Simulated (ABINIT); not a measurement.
# Quasiparticle gap of SnS2 (Berndtite-2T) in ABINIT

How does a plane-wave GW calculation on SnS2 (Berndtite-2T) run from the first input to the gap?

Calculated with ABINIT 10.8.3; LDA and many-body steps on it, plane waves.

Report form: the programs' logs are mostly left out.

The database entry behind the starting cell differs from later determinations by our own check (c about 0.5 % short), so it need not match the best structure at ambient conditions.

## 1. The starting structure

The structure is trigonal, space group P-3m1 (No. 164). Conventional cell: a = 3.639 Å, b = 3.639 Å, c = 5.868 Å, α = 90.00°, β = 90.00°, γ = 120.00°. Sn has 6 S at 2.56 Å nearest. Nearest to S lie 3 Sn at 2.56 Å. Farther neighbours and most contacts between anions are not listed.

The cell and positions come from the Crystallography Open Database and are kept as given unless a step says otherwise.

## 2. Ground state

This step: ABINIT 10.8.3; DFT, LDA, plane waves, norm-conserving pseudopotentials.

The ground-state density comes first.

Input file run.abi:

```
acell 3*1.0 Angstrom
rprim 
  3.639000000016 -0.000000000004 0.000000000000
  -1.819500000005 3.151466444388 0.000000000000
  0.000000000000 0.000000000000 5.868000000000
ntypat 2
znucl 50 16
natom 3
typat 1 2 2
xred 
  0.000000000000 0.000000000000 0.000000000000
  0.333333333333 0.666666666667 0.250000000000
  0.666666666667 0.333333333333 0.750000000000
pp_dirpath "pseudos"
pseudos "Sn.upf, S.upf"
ecut 38
ngkpt 6 6 4
nshiftk 1
shiftk 0 0 0
kptopt 1
chksymbreak 0
nband 22
occopt 1
tolvrs 1e-10
nstep 60
prtwf 0
indata_prefix "in"
outdata_prefix "out"
tmpdata_prefix "tmp"
```

Launch:

```console
$ OMP_NUM_THREADS=1 mpirun -n 8 abinit run.abi > log
```

Elapsed: 12 s, on 8 MPI ranks of Arm Neoverse V2, shared host; peak memory 0.66 GiB.

This step gave:

| Quantity | Value |
| --- | --- |
| total energy | -6629.9127 eV |
| gap | 1.276 eV |
| k of the valence top | 0, 0, 0 |
| k of the conduction bottom | 0.5, 0, 0.25 |
| least direct gap | 1.718 eV |
| pressure | -6.136 GPa |

The gap is indirect, with the least direct gap 0.44 eV higher.

The cutoff was set for levels, not for stress, so the pressure can be off by some GPa.

## 3. Bands along the symmetry lines

Levels along a band path, at the cheap level, show where the edges lie and whether the meshes to come will hold them.

Input file run.abi:

```
acell 3*1.0 Angstrom
rprim 
  3.639000000016 -0.000000000004 0.000000000000
  -1.819500000005 3.151466444388 0.000000000000
  0.000000000000 0.000000000000 5.868000000000
ntypat 2
znucl 50 16
natom 3
typat 1 2 2
xred 
  0.000000000000 0.000000000000 0.000000000000
  0.333333333333 0.666666666667 0.250000000000
  0.666666666667 0.333333333333 0.750000000000
pp_dirpath "pseudos"
pseudos "Sn.upf, S.upf"
ecut 38
iscf -2
irdden 1
kptopt 0
nkpt 75
kpt 
  0.00000000 0.00000000 0.00000000
  0.06250000 0.00000000 0.00000000
  0.12500000 0.00000000 0.00000000
  0.18750000 0.00000000 0.00000000
  0.25000000 0.00000000 0.00000000
  0.31250000 0.00000000 0.00000000
  0.37500000 0.00000000 0.00000000
  0.43750000 0.00000000 0.00000000
  0.50000000 0.00000000 0.00000000
  0.47916667 0.04166667 0.00000000
  0.45833333 0.08333333 0.00000000
  0.43750000 0.12500000 0.00000000
  0.41666666 0.16666666 0.00000000
  0.39583333 0.20833333 0.00000000
  0.37500000 0.25000000 0.00000000
  0.35416666 0.29166666 0.00000000
  0.33333333 0.33333333 0.00000000
  0.29166666 0.29166666 0.00000000
  0.25000000 0.25000000 0.00000000
  0.20833333 0.20833333 0.00000000
  0.16666666 0.16666666 0.00000000
  0.12500000 0.12500000 0.00000000
  0.08333333 0.08333333 0.00000000
  0.04166667 0.04166667 0.00000000
  0.00000000 0.00000000 0.00000000
  0.00000000 0.00000000 0.06250000
  0.00000000 0.00000000 0.12500000
  0.00000000 0.00000000 0.18750000
  0.00000000 0.00000000 0.25000000
  0.00000000 0.00000000 0.31250000
  0.00000000 0.00000000 0.37500000
  0.00000000 0.00000000 0.43750000
  0.00000000 0.00000000 0.50000000
  0.06250000 0.00000000 0.50000000
  0.12500000 0.00000000 0.50000000
  0.18750000 0.00000000 0.50000000
  0.25000000 0.00000000 0.50000000
  0.31250000 0.00000000 0.50000000
  0.37500000 0.00000000 0.50000000
  0.43750000 0.00000000 0.50000000
  0.50000000 0.00000000 0.50000000
  0.47916667 0.04166667 0.50000000
  0.45833333 0.08333333 0.50000000
  0.43750000 0.12500000 0.50000000
  0.41666666 0.16666666 0.50000000
  0.39583333 0.20833333 0.50000000
  0.37500000 0.25000000 0.50000000
  0.35416666 0.29166666 0.50000000
  0.33333333 0.33333333 0.50000000
  0.29166666 0.29166666 0.50000000
  0.25000000 0.25000000 0.50000000
  0.20833333 0.20833333 0.50000000
  0.16666666 0.16666666 0.50000000
  0.12500000 0.12500000 0.50000000
  0.08333333 0.08333333 0.50000000
  0.04166667 0.04166667 0.50000000
  0.00000000 0.00000000 0.50000000
  0.50000000 0.00000000 0.50000000
  0.50000000 0.00000000 0.43750000
  0.50000000 0.00000000 0.37500000
  0.50000000 0.00000000 0.31250000
  0.50000000 0.00000000 0.25000000
  0.50000000 0.00000000 0.18750000
  0.50000000 0.00000000 0.12500000
  0.50000000 0.00000000 0.06250000
  0.50000000 0.00000000 0.00000000
  0.33333333 0.33333333 0.50000000
  0.33333333 0.33333333 0.43750000
  0.33333333 0.33333333 0.37500000
  0.33333333 0.33333333 0.31250000
  0.33333333 0.33333333 0.25000000
  0.33333333 0.33333333 0.18750000
  0.33333333 0.33333333 0.12500000
  0.33333333 0.33333333 0.06250000
  0.33333333 0.33333333 0.00000000
istwfk *1
nband 27
nbdbuf 5
tolwfr 1e-07
nstep 50
prtwf 0
prtvol 0
indata_prefix "in"
outdata_prefix "out"
tmpdata_prefix "tmp"
```

Run time: 18 s. Hardware: 8 MPI ranks; peak memory 0.67 GiB.

This step gave:

- gap: 1.228 eV
- k of the valence top: 0.0417, 0.0417, 0
- k of the conduction bottom: 0.5, 0, 0.3125
- least direct gap: 1.718 eV

The gap is 1.228 eV, −0.048 eV from the run before at this level.

Electronic bands along the path, in eV, zero at the top of the highest filled band:

```tsv
point	band 14	band 15	band 16	band 17	band 18	band 19	band 20	band 21
Γ	-0.69	-0.39	-0.39	-0.01	1.71	3.43	5.26	5.26
halfway	-2.27	-1.93	-0.21	-0.17	2.45	4.48	6.00	6.13
M	-2.84	-2.64	-1.12	-0.32	1.55	4.25	5.73	5.95
halfway	-3.28	-2.79	-1.25	-1.16	1.94	5.63	5.85	6.63
K	-3.66	-3.32	-1.49	-1.49	1.84	6.84	6.84	7.59
halfway	-3.40	-1.34	-1.23	-0.17	2.64	5.53	5.57	6.27
Γ	-0.69	-0.39	-0.39	-0.01	1.71	3.43	5.26	5.26
halfway	-0.74	-0.74	-0.31	-0.31	2.46	3.48	5.12	5.12
A	-0.77	-0.77	-0.25	-0.25	2.94	3.51	4.99	4.99
halfway	-1.79	-1.68	-1.39	-0.43	2.18	4.94	6.13	6.25
L	-2.47	-1.87	-0.79	-0.69	1.31	4.47	5.31	6.22
halfway	-3.55	-2.67	-0.60	-0.42	2.21	4.99	5.75	6.10
H	-4.20	-3.72	-0.37	-0.37	2.93	5.16	5.16	6.88
halfway	-2.70	-1.82	-0.92	-0.80	2.62	5.15	6.19	6.26
A	-0.77	-0.77	-0.25	-0.25	2.94	3.51	4.99	4.99
jump to L	-2.47	-1.87	-0.79	-0.69	1.31	4.47	5.31	6.22
halfway	-2.56	-2.44	-0.77	-0.50	1.27	4.35	6.05	6.35
M	-2.84	-2.64	-1.12	-0.32	1.55	4.25	5.73	5.95
jump to H	-4.20	-3.72	-0.37	-0.37	2.93	5.16	5.16	6.88
halfway	-3.97	-3.53	-0.92	-0.92	2.35	5.93	5.93	7.25
K	-3.66	-3.32	-1.49	-1.49	1.84	6.84	6.84	7.59
```

## 4. Empty states on the mesh, 3×3×2 mesh, 819 bands

The sums over transitions need many empty states on a uniform mesh; this step solves for them.

Input file run.abi:

```
acell 3*1.0 Angstrom
rprim 
  3.639000000016 -0.000000000004 0.000000000000
  -1.819500000005 3.151466444388 0.000000000000
  0.000000000000 0.000000000000 5.868000000000
ntypat 2
znucl 50 16
natom 3
typat 1 2 2
xred 
  0.000000000000 0.000000000000 0.000000000000
  0.333333333333 0.666666666667 0.250000000000
  0.666666666667 0.333333333333 0.750000000000
pp_dirpath "pseudos"
pseudos "Sn.upf, S.upf"
ecut 38
ngkpt 3 3 2
nshiftk 1
shiftk 0 0 0
kptopt 1
chksymbreak 0
irdden 1
istwfk *1
nband 819
prtvol 0
optdriver 6
gwr_task "HDIAGO"
paral_kgb 0
occopt 1
indata_prefix "in"
outdata_prefix "out"
tmpdata_prefix "tmp"
```

Elapsed: 88 s, on 8 MPI ranks; peak memory 11 GiB; 12 min of CPU time.

This step gave:

* gap: 1.718 eV
* k of the valence top: 0, 0, 0
* k of the conduction bottom: 0, 0, 0
* least direct gap: 1.718 eV
* k points computed: 6
* lowest point of the top converged band, above the valence top: 287.0185 eV

On this mesh the gap is 1.718 eV. The earlier step found 1.276 eV, so this mesh misses an edge.

## 5. Screening, 3×3×2 mesh, 811 bands, screening to 375.5 eV

The RPA dielectric matrix is built and inverted for each q.

This step: RPA screening on LDA, plane waves, norm-conserving pseudopotentials.

Changes to run.abi since step 4:

```diff
@@ -21,10 +21,11 @@
 chksymbreak 0
-irdden 1
 istwfk *1
-nband 819
-prtvol 0
-optdriver 6
-gwr_task "HDIAGO"
-paral_kgb 0
 occopt 1
+irdwfk 1
+optdriver 3
+nband 811
+ecuteps 13.8
+inclvkb 2
+awtr 1
+symchi 1
 indata_prefix "in"
```

Elapsed: 5.8 min, on 8 MPI ranks; peak memory 4.8 GiB; 46 min of CPU time.

This step gave:

- ε∞ with local fields, on this mesh, along the program's q direction: 12.77
- the same without local fields: 14.75
- plasma frequency: 26.39 eV
- plane waves in the screening matrix: 1099

Local fields lower ε∞ by 13 %. On a Γ-centred mesh this coarse the value itself is usually too large, while a short band sum pulls it down.

## 6. Self-energy, 3×3×2 mesh, 811 bands, screening to 375.5 eV

The self-energy is evaluated for the states that the input lists, and the levels follow from it, in one-shot runs by the linearised quasiparticle equation.

This step: G0W0 on LDA, plane waves, norm-conserving pseudopotentials.

Changes to run.abi since step 5:

```diff
@@ -24,8 +24,17 @@
 irdwfk 1
-optdriver 3
+optdriver 4
 nband 811
+gwcalctyp 0
+ecutsigx 38
+symsigma 1
+nkptgw 2
+kptgw 
+  0.0000000000 0.0000000000 0.0000000000
+  0.0000000000 0.0000000000 0.5000000000
+bdgw 
+  15 19
+  16 19
 ecuteps 13.8
-inclvkb 2
-awtr 1
-symchi 1
+irdscr 1
+ppmodel 1
 indata_prefix "in"
```

Run time: 4.2 min. Hardware: 8 MPI ranks; peak memory 7.5 GiB.

Numbers from this step:

| Quantity | Value |
| --- | --- |
| G0W0 gap on the points computed | 2.86 eV |
| starting gap on the mesh | 1.718 eV |
| k of the valence top | 0, 0, 0 |
| k of the conduction bottom | 0, 0, 0 |
| Z at the valence top | 0.768 |
| Z at the conduction bottom | 0.793 |
| least direct G0W0 gap on the computed points | 2.86 eV |

The gap on the mesh goes from 1.72 eV to 2.86 eV, a correction of +1.14 eV. The start differs from the 1.28 eV found before because the two sample other k points.

Limits: finite bands, cutoff and mesh; no spin-orbit coupling; coarse k mesh. v1 is the top filled band, c1 the lowest empty one. The levels before and after the correction (eV, zero at the valence-band top of each column):

```tsv
	conduction bottom	valence top
Kohn-Sham	1.72	0.00
G0W0	2.86	0.00
```

```tsv
	level	energy (eV)
Kohn-Sham	Γ v3-v2	-0.381
Kohn-Sham	Γ v1	0.000
Kohn-Sham	Γ c1	1.718
Kohn-Sham	Γ c2	3.443
G0W0	Γ v3-v2	-0.334
G0W0	Γ v1	0.000
G0W0	Γ c1	2.860
G0W0	Γ c2	4.672
```

## 7. Where the time went

Times are wall times on 8 MPI ranks of Arm Neoverse V2, shared host, good to a factor of about two.

```tsv
step	time	share	memory (GiB)
ground state	12 s	2 %	0.66
bands along the symmetry lines	18 s	3 %	0.67
empty states on the mesh	88 s	12 %	11
screening	5.8 min	48 %	4.8
self-energy	4.2 min	35 %	7.5
```

## 8. Summary of results

| Item | Value |
| --- | --- |
| LDA gap | 1.23 eV, indirect |
| G0W0 gap on the mesh | 2.86 eV |
| G0W0 gap over the zone (rigid shift) | 2.37 eV |
| GW settings | 3×3×2 mesh, 811 bands, screening to 375.5 eV, Godby-Needs plasmon pole |
| known limits | not at the basis limit; no spin-orbit coupling; coarse k mesh |

**Reading.** G0W0 moves the gap on the mesh from 1.72 eV to 2.86 eV (+1.14 eV), with Z of 0.77 and 0.79 at the edges. The mesh misses the band edges by 0.49 eV in all; a rigid shift gives 2.37 eV for the zone. Local fields lower the RPA ε∞ on this mesh from 14.75 to 12.77; a Γ-centred mesh this coarse tends to raise both, most where the direct gap is narrow, while a short band sum lowers them. Only 2 of the mesh's irreducible points were corrected, so a valley elsewhere could overtake. Bands and cutoff are finite, so the gap is not at the basis limit. The miss can reach some tenths of an eV and take either sign; the mesh is an error of its own. In the G0W0 run levels were corrected at 2 k points alone, so a gap called «on the mesh» is the least over those, and an edge elsewhere would be missed. A denser mesh or path gives a starting gap of 1.23 eV: the GW mesh misses a band edge, so its gaps are not the fundamental one. The 3×3×2 mesh is coarse for this cell, which bears on the long-range parts of exchange and screening. The many-body steps are scalar-relativistic: spin-orbit coupling is not in them.

[Paths, hosts, dates, memory and timing lines, banners, echoed tables and standing remarks are left out of the program output.]

[Logs are printed without paths, hosts, clocks, repeated set-up lines and the standing remarks that a program may print on its own settings, such as how far it seeks lower states.]

[Runs of the session that timed out or met a known fault of the program may be left out.]

[Hosts, paths, dates, database ids (printed as entryN), source tags and the programs' standing remarks are cut or masked in the printed files.]

[G0W0 gaps are taken among the corrected bands and points alone; a level outside them can change the order at an edge.]

[Where the unnamed code stands beside ABINIT at settings called matched, ABINIT's density can come from a denser mesh and the files from another edition; pairs whose starting gaps differed by over 0.03 eV were left out, so agreement reads better than it is.]
